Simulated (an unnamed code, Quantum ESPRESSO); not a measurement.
# Bands by layer and vacuum level of trilayer H-MoS2, part 5 of 6

Aim: the bands that angle-resolved photoemission would see on trilayer H-MoS2, and the vacuum level.

The unnamed code and Quantum ESPRESSO 7.5; DFT, PBE, plane-wave PAW, default files, scalar-relativistic (the session's first sound run).

So far. Step 4 (Bands by layer): The largest force component on a free atom is 0.123 eV/Å. The relaxation held a dispersion term that this run leaves out, so the two needn't agree; the term doesn't enter the levels. Step 5 (With spin–orbit coupling): On this path the gap is indirect, 0.94 eV, with the valence top at Γ and the conduction bottom between K and Γ. The least direct gap is 1.55 eV.

### Step 8. Projected DOS and spectra

Level of this step: DFT, PBE, plane waves, ultrasoft GBRV pseudopotentials, scalar-relativistic (Quantum ESPRESSO).

projwfc.x splits the states by atom and shell, which the spectra need, since each shell has its own cross section.

The input, projwfc.in:

```
&projwfc
  prefix = 'pes'
  outdir = './tmp'
  filpdos = 'pes'
  ngauss = 0
  degauss = 0.00882
  DeltaE = 0.05
  Emin = -24.86
  Emax = 17.14
/
```

Launch:

```sh
> OMP_NUM_THREADS=1 mpirun -n 4 projwfc.x -in projwfc.in > projwfc.out
```

The log of the run:

```text
[banner, memory and clock lines left out]
Program PROJWFC v.7.5 starts

          URL

     ./tmp/pes.save/

     IMPORTANT: XC functional enforced from input :
     Exchange-correlation= PBE
                           (   1   4   3   4   0   0   0)
     Any further DFT definition will be discarded
     Please, verify this is what you really want

     negative rho (up, down):  2.679E-03 0.000E+00

     Gaussian broadening (read from input): ngauss,degauss=   0    0.008820

     Calling projwave ....
     one sub-group per band group will be used

     linear algebra parallelized on   4 procs

  Problem Sizes
  natomwfc =           63
  nx       =           32
  nbnd     =           49
  nkstot   =           19
  npwx     =         1956
  nkb      =          162

     Atomic states used for projection
     (read from pseudopotential files):

     state #   1: atom   1 (S  ), wfc  1 (l=0 m= 1)
     state #   2: atom   1 (S  ), wfc  2 (l=1 m= 1)
     state #   3: atom   1 (S  ), wfc  2 (l=1 m= 2)
     state #   4: atom   1 (S  ), wfc  2 (l=1 m= 3)
     state #   5: atom   2 (Mo ), wfc  1 (l=0 m= 1)
     state #   6: atom   2 (Mo ), wfc  2 (l=1 m= 1)
     state #   7: atom   2 (Mo ), wfc  2 (l=1 m= 2)
     state #   8: atom   2 (Mo ), wfc  2 (l=1 m= 3)
     state #   9: atom   2 (Mo ), wfc  3 (l=2 m= 1)
     state #  10: atom   2 (Mo ), wfc  3 (l=2 m= 2)
     state #  11: atom   2 (Mo ), wfc  3 (l=2 m= 3)
     state #  12: atom   2 (Mo ), wfc  3 (l=2 m= 4)
     state #  13: atom   2 (Mo ), wfc  3 (l=2 m= 5)
     state #  14: atom   2 (Mo ), wfc  4 (l=0 m= 1)
     state #  15: atom   2 (Mo ), wfc  5 (l=1 m= 1)
     state #  16: atom   2 (Mo ), wfc  5 (l=1 m= 2)
     state #  17: atom   2 (Mo ), wfc  5 (l=1 m= 3)
     state #  18: atom   3 (S  ), wfc  1 (l=0 m= 1)
     state #  19: atom   3 (S  ), wfc  2 (l=1 m= 1)
     state #  20: atom   3 (S  ), wfc  2 (l=1 m= 2)
     state #  21: atom   3 (S  ), wfc  2 (l=1 m= 3)
     state #  22: atom   4 (S  ), wfc  1 (l=0 m= 1)
     state #  23: atom   4 (S  ), wfc  2 (l=1 m= 1)
     state #  24: atom   4 (S  ), wfc  2 (l=1 m= 2)
     state #  25: atom   4 (S  ), wfc  2 (l=1 m= 3)
     state #  26: atom   5 (Mo ), wfc  1 (l=0 m= 1)
     state #  27: atom   5 (Mo ), wfc  2 (l=1 m= 1)
     state #  28: atom   5 (Mo ), wfc  2 (l=1 m= 2)
[...]
state #  39: atom   6 (S  ), wfc  1 (l=0 m= 1)
     state #  40: atom   6 (S  ), wfc  2 (l=1 m= 1)
     state #  41: atom   6 (S  ), wfc  2 (l=1 m= 2)
     state #  42: atom   6 (S  ), wfc  2 (l=1 m= 3)
     state #  43: atom   7 (S  ), wfc  1 (l=0 m= 1)
     state #  44: atom   7 (S  ), wfc  2 (l=1 m= 1)
     state #  45: atom   7 (S  ), wfc  2 (l=1 m= 2)
     state #  46: atom   7 (S  ), wfc  2 (l=1 m= 3)
[...]
state #  52: atom   8 (Mo ), wfc  3 (l=2 m= 2)
     state #  53: atom   8 (Mo ), wfc  3 (l=2 m= 3)
     state #  54: atom   8 (Mo ), wfc  3 (l=2 m= 4)
     state #  55: atom   8 (Mo ), wfc  3 (l=2 m= 5)
     state #  56: atom   8 (Mo ), wfc  4 (l=0 m= 1)
     state #  57: atom   8 (Mo ), wfc  5 (l=1 m= 1)
     state #  58: atom   8 (Mo ), wfc  5 (l=1 m= 2)
     state #  59: atom   8 (Mo ), wfc  5 (l=1 m= 3)
     state #  60: atom   9 (S  ), wfc  1 (l=0 m= 1)
     state #  61: atom   9 (S  ), wfc  2 (l=1 m= 1)
     state #  62: atom   9 (S  ), wfc  2 (l=1 m= 2)
     state #  63: atom   9 (S  ), wfc  2 (l=1 m= 3)

 k =   0.0000000000  0.0000000000  0.0000000000
==== e(   1) =   -56.87465 eV ====
     psi = 0.961*[#  47]+0.015*[#  56]+0.010*[#  44]+0.010*[#  61]+0.002*[#  43]
          +0.002*[#  51]+0.001*[#  60]
    |psi|^2 = 1.000
==== e(   2) =   -56.80624 eV ====
     psi = 0.961*[#  26]+0.014*[#  35]+0.010*[#  23]+0.010*[#  40]+0.002*[#  30]
          +0.001*[#  22]+0.001*[#  39]
    |psi|^2 = 1.000
==== e(   3) =   -56.73394 eV ====
     psi = 0.961*[#   5]+0.015*[#  14]+0.010*[#  19]+0.010*[#   2]+0.002*[#   9]
          +0.001*[#   1]+0.002*[#  18]
    |psi|^2 = 1.000
==== e(   4) =   -31.02828 eV ====
     psi = 0.973*[#  48]+0.010*[#  57]+0.004*[#  43]+0.004*[#  44]+0.004*[#  60]
          +0.004*[#  61]
    |psi|^2 = 1.000
==== e(   5) =   -30.96164 eV ====
     psi = 0.973*[#  27]+0.010*[#  36]+0.004*[#  22]+0.004*[#  39]+0.004*[#  23]
          +0.004*[#  40]
    |psi|^2 = 1.000
==== e(   6) =   -30.88762 eV ====
     psi = 0.973*[#   6]+0.010*[#  15]+0.004*[#   1]+0.004*[#   2]+0.004*[#  18]
          +0.004*[#  19]
    |psi|^2 = 1.000
==== e(   7) =   -30.78768 eV ====
     psi = 0.486*[#  49]+0.486*[#  50]+0.013*[#  58]+0.013*[#  59]
    |psi|^2 = 1.000
==== e(   8) =   -30.78768 eV ====
     psi = 0.486*[#  49]+0.486*[#  50]+0.013*[#  58]+0.013*[#  59]
    |psi|^2 = 1.000
==== e(   9) =   -30.72047 eV ====
     psi = 0.486*[#  28]+0.486*[#  29]+0.013*[#  37]+0.013*[#  38]
    |psi|^2 = 1.000
==== e(  10) =   -30.72047 eV ====
     psi = 0.486*[#  28]+0.486*[#  29]+0.013*[#  37]+0.013*[#  38]
    |psi|^2 = 1.000
==== e(  11) =   -30.64710 eV ====
     psi = 0.486*[#   7]+0.486*[#   8]+0.013*[#  16]+0.013*[#  17]
    |psi|^2 = 1.000
==== e(  12) =   -30.64710 eV ====
     psi = 0.486*[#   7]+0.486*[#   8]+0.013*[#  16]+0.013*[#  17]
    |psi|^2 = 1.000
==== e(  13) =   -10.32380 eV ====
     psi = 0.196*[#  35]+0.180*[#  56]+0.148*[#  43]+0.147*[#  39]+0.123*[#  22]
          +0.102*[#  60]+0.028*[#  14]+0.025*[#  18]+0.012*[#   1]+0.008*[#  26]
          +0.008*[#  47]+0.006*[#  57]+0.004*[#  15]+0.002*[#  61]+0.002*[#  36]
          +0.002*[#  23]+0.001*[#   5]+0.001*[#  30]
    |psi|^2 = 0.999
==== e(  14) =   -10.17443 eV ====
     psi = 0.180*[#  56]+0.133*[#  60]+0.131*[#  14]+0.126*[#  43]+0.108*[#  18]
          +0.080*[#  22]+0.076*[#  35]+0.075*[#   1]+0.033*[#  39]+0.018*[#  36]
          +0.009*[#  47]+0.006*[#   5]+0.005*[#  44]+0.004*[#  40]+0.003*[#  26]
          +0.003*[#  15]+0.003*[#  61]+0.002*[#   2]
    |psi|^2 = 0.999
==== e(  15) =   -10.01749 eV ====
     psi = 0.235*[#  14]+0.177*[#   1]+0.160*[#  18]+0.117*[#  35]+0.101*[#  39]
          +0.072*[#  22]+0.035*[#  56]+0.034*[#  60]+0.018*[#  43]+0.011*[#   5]
          +0.007*[#  19]+0.006*[#  23]+0.006*[#  26]+0.004*[#   2]+0.004*[#  57]
          +0.003*[#  36]+0.003*[#  40]+0.002*[#  44]+0.002*[#  15]+0.002*[#  47]

    |psi|^2 = 0.999
==== e(  16) =    -9.06545 eV ====
     psi = 0.210*[#  36]+0.173*[#  57]+0.141*[#  60]+0.136*[#  22]+0.108*[#  39]
          +0.076*[#  43]+0.058*[#  15]+0.055*[#   1]+0.015*[#  18]+0.008*[#  27]
          +0.007*[#  48]+0.004*[#  14]+0.003*[#  56]+0.002*[#   6]
    |psi|^2 = 0.999
[...]
psi = 0.192*[#  57]+0.166*[#  15]+0.150*[#  43]+0.131*[#  60]+0.127*[#   1]
          +0.096*[#  18]+0.057*[#  39]+0.041*[#  36]+0.009*[#  48]+0.009*[#  22]
[...]
+0.002*[#   4]+0.002*[#  20]+0.002*[#  21]
[...]
+0.002*[#  41]+0.002*[#  42]
[...]
+0.002*[#  41]+0.002*[#  42]
[...]
+0.001*[#  48]+0.001*[#  15]+0.001*[#  56]
[...]
+0.001*[#  22]+0.001*[#  57]+0.001*[#  27]
[...]
+0.002*[#  26]+0.001*[#  15]+0.001*[#  57]+0.001*[#  60]
[...]
+0.002*[#  21]+0.002*[#  10]+0.002*[#  11]
[...]
+0.002*[#  21]+0.002*[#  10]+0.002*[#  11]
[...]
+0.002*[#  33]+0.002*[#  34]+0.001*[#  12]+0.001*[#  13]
[...]
+0.002*[#  33]+0.002*[#  34]+0.001*[#  12]+0.001*[#  13]
[...]
+0.001*[#  38]
[...]
+0.001*[#  38]
[...]
+0.001*[#  38]
[...]
+0.001*[#  38]
[...]
+0.002*[#  59]+0.002*[#  16]+0.002*[#  17]
[...]
+0.002*[#  59]+0.002*[#  16]+0.002*[#  17]
[...]
k =   0.0000000000  0.0962250448  0.0000000000
[...]
+0.006*[#  56]+0.001*[#  51]
[...]
+0.006*[#  35]+0.001*[#  30]
[...]
+0.006*[#  14]+0.001*[#   9]
[...]
+0.004*[#  61]
[...]
+0.004*[#  40]
[...]
+0.004*[#  19]
[...]
psi = 0.486*[#  49]+0.486*[#  50]+0.012*[#  58]+0.012*[#  59]
[...]
psi = 0.486*[#  28]+0.486*[#  29]+0.012*[#  37]+0.012*[#  38]
[...]
psi = 0.486*[#   7]+0.486*[#   8]+0.012*[#  16]+0.012*[#  17]
[...]
+0.003*[#  15]+0.003*[#  40]+0.003*[#  61]+0.002*[#   2]
[...]
+0.002*[#  15]+0.001*[#   9]
[...]
+0.002*[#  32]+0.002*[#  52]+0.002*[#  53]
[...]
+0.002*[#  10]+0.002*[#  11]
[...]
+0.002*[#  48]
[...]
+0.001*[#  57]+0.001*[#  15]
[...]
+0.001*[#   2]+0.001*[#  19]+0.001*[#  20]+0.001*[#  21]
[...]
+0.002*[#  41]+0.002*[#  42]+0.002*[#  24]+0.002*[#  25]
[...]
+0.001*[#  46]
[...]
+0.001*[#  35]+0.001*[#   6]+0.001*[#  24]+0.001*[#  25]
[...]
+0.004*[#   9]+0.002*[#   2]+0.001*[#  27]+0.002*[#  48]
[...]
+0.002*[#  11]
[...]
+0.001*[#  38]+0.001*[#  51]+0.001*[#  62]+0.001*[#  63]
[...]
+0.001*[#  54]+0.001*[#  55]+0.001*[#  31]+0.001*[#  32]
[...]
k =   0.0000000000  0.1924500897  0.0000000000
[...]
psi = 0.487*[#  49]+0.487*[#  50]+0.011*[#  58]+0.011*[#  59]
[...]
psi = 0.487*[#  28]+0.487*[#  29]+0.011*[#  37]+0.011*[#  38]
[...]
psi = 0.487*[#   7]+0.487*[#   8]+0.011*[#  16]+0.011*[#  17]
[...]
+0.001*[#  51]
[...]
+0.001*[#  58]+0.001*[#  59]+0.001*[#  24]+0.001*[#  25]
[...]
+0.001*[#   1]+0.001*[#  22]+0.001*[#  39]+0.001*[#  43]
[...]
+0.004*[#  10]+0.004*[#  11]+0.003*[#  54]+0.003*[#  55]
[...]
+0.001*[#  34]
[...]
k =   0.0000000000  0.2886751345  0.0000000000
[...]
k =   0.0000000000  0.3849001794  0.0000000000
[...]
+0.001*[#  41]+0.001*[#  42]
[...]
+0.001*[#   3]+0.001*[#   4]+0.001*[#  62]+0.001*[#  63]
[...]
+0.001*[#  43]+0.001*[#  26]
[...]
+0.002*[#  58]+0.002*[#  59]+0.001*[#  12]+0.001*[#  13]
[...]
+0.041*[#   2]+0.037*[#  41]+0.037*[#  42]+0.036*[# 
[... cut ...]
*[#  34]+0.008*[#  14]+0.005*[#  23]
[...]
+0.001*[#  37]+0.001*[#  38]+0.001*[#  58]+0.001*[#  59]
[...]
+0.001*[#  52]+0.001*[#  53]
[...]
+0.001*[#  20]+0.001*[#  21]
[...]
+0.001*[#  61]+0.001*[#   9]
[...]
k =   0.1666666667  0.5773502690  0.0000000000
[...]
+0.004*[#  63]+0.001*[#  58]+0.001*[#  59]
[...]
+0.004*[#  42]+0.001*[#  37]+0.001*[#  38]
[...]
+0.004*[#  21]+0.001*[#  16]+0.001*[#  17]
[...]
+0.003*[#  59]+0.003*[#  43]+0.003*[#  60]
[...]
+0.003*[#  38]+0.003*[#  22]+0.003*[#  39]
[...]
+0.003*[#  17]+0.003*[#   1]+0.003*[#  18]
[...]
+0.004*[#  63]
[...]
+0.004*[#  42]
[...]
+0.004*[#  21]
[...]
+0.001*[#  29]
[...]
+0.001*[#  50]+0.001*[#  61]+0.001*[#  44]+0.001*[#  36]
[...]
+0.001*[#  28]+0.001*[#  29]
[...]
+0.001*[#  23]
[...]
+0.002*[#  16]+0.002*[#  17]+0.001*[#  37]+0.001*[#  38]
[...]
+0.001*[#  50]
[...]
+0.001*[#  61]+0.001*[#  22]
[...]
+0.002*[#   7]+0.002*[#   8]+0.002*[#  56]+0.001*[#  51]
[...]
+0.001*[#  59]
    |psi|^2 = 0.993
==== e(  23) =    -1.17256 eV ====
     psi = 0.139*[#  41]+0.139*[#  42]+0.131*[#  31]+0.131*[#  32]+0.117*[#  24]
[...]
+0.001*[#  59]
    |psi|^2 = 0.994
==== e(  24) =    -1.05148 eV ====
     psi = 0.172*[#   3]+0.172*[#   4]+0.153*[#  10]+0.153*[#  11]+0.116*[#  20]
[...]
+0.001*[#   9]+0.001*[#  14]+0.001*[#  37]+0.001*[#  38]
    |psi|^2 = 0.993
==== e(  25) =    -0.16102 eV ====
     psi = 0.137*[#  40]+0.103*[#  44]+0.079*[#  23]+0.074*[#  61]+0.058*[#  54]
[...]
+0.001*[#  11]+0.001*[#  49]+0.001*[#  50]
    |psi|^2 = 0.991
==== e(  26) =     0.02262 eV ====
     psi = 0.103*[#  61]+0.100*[#  19]+0.098*[#  44]+0.060*[#  54]+0.060*[#  55]
[...]
+0.001*[#  10]+0.001*[#  11]
    |psi|^2 = 0.990
==== e(  27) =     0.18704 eV ====
     psi = 0.125*[#   2]+0.089*[#  19]+0.075*[#  12]+0.075*[#  13]+0.074*[#  40]
[...]
+0.001*[#  36]+0.001*[#  45]+0.001*[#  46]
    |psi|^2 = 0.989
==== e(  28) =     0.73450 eV ====
     psi = 0.096*[#  62]+0.096*[#  63]+0.077*[#  52]+0.077*[#  53]+0.077*[#  45]
[...]
+0.004*[#   9]+0.004*[#  60]+0.003*[#  10]+0.003*[#  11]+0.003*[#   1]
          +0.003*[#   3]+0.003*[#   4]+0.002*[#  19]+0.002*[#  48]+0.002*[#  43]

    |psi|^2 = 0.994
==== e(  29) =     0.83397 eV ====
     psi = 0.100*[#  41]+0.100*[#  42]+0.057*[#  24]+0.057*[#  25]+0.056*[#  31]
          +0.056*[#  32]+0.051*[#  45]+0.051*[#  46]+0.035*[#  52]+0.035*[#  53]
          +0.034*[#   2]+0.033*[#  62]+0.033*[#  63]+0.033*[#   3]+0.033*[#   4]
          +0.030*[#  36]+0.026*[#  10]+0.026*[#  11]+0.023*[#  61]+0.016*[#  44]
          +0.016*[#  57]+0.012*[#  19]+0.010*[#  20]+0.010*[#  21]+0.010*[#  40]
          +0.008*[#  15]+0.005*[#   9]+0.004*[#   1]+0.004*[#  30]+0.004*[#  12]
          +0.004*[#  13]+0.004*[#  60]+0.003*[#  39]+0.003*[#  33]+0.003*[#  34]
          +0.002*[#  23]+0.002*[#  27]+0.002*[#  43]+0.001*[#  48]
    |psi|^2 = 0.994
==== e(  30) =     0.95737 eV ====
     psi = 0.143*[#  20]+0.143*[#  21]+0.110*[#   3]+0.110*[#   4]+0.097*[#  10]
          +0.097*[#  1
```

Numbers from this step:

| Item | Value |
| --- | --- |
| gap from the DOS mesh | 0.988 eV |
| share of occupied states in no projected shell | 0.0073 of the occupied states in the window |

(Part 5 of 6 ends here.)

[Logs are printed without paths, hosts, clocks, repeated set-up lines and the standing remarks that a program may print on its own settings, such as how far it seeks lower states.]

[Hosts, paths, dates, database ids (printed as entryN), source tags and the programs' standing remarks are cut or masked in the printed files.]

[Maps of the electrostatic potential energy from the unnamed code leave out the sawtooth potential of an applied field or a dipole correction, so their vacuum need not be flat; work functions include it.]
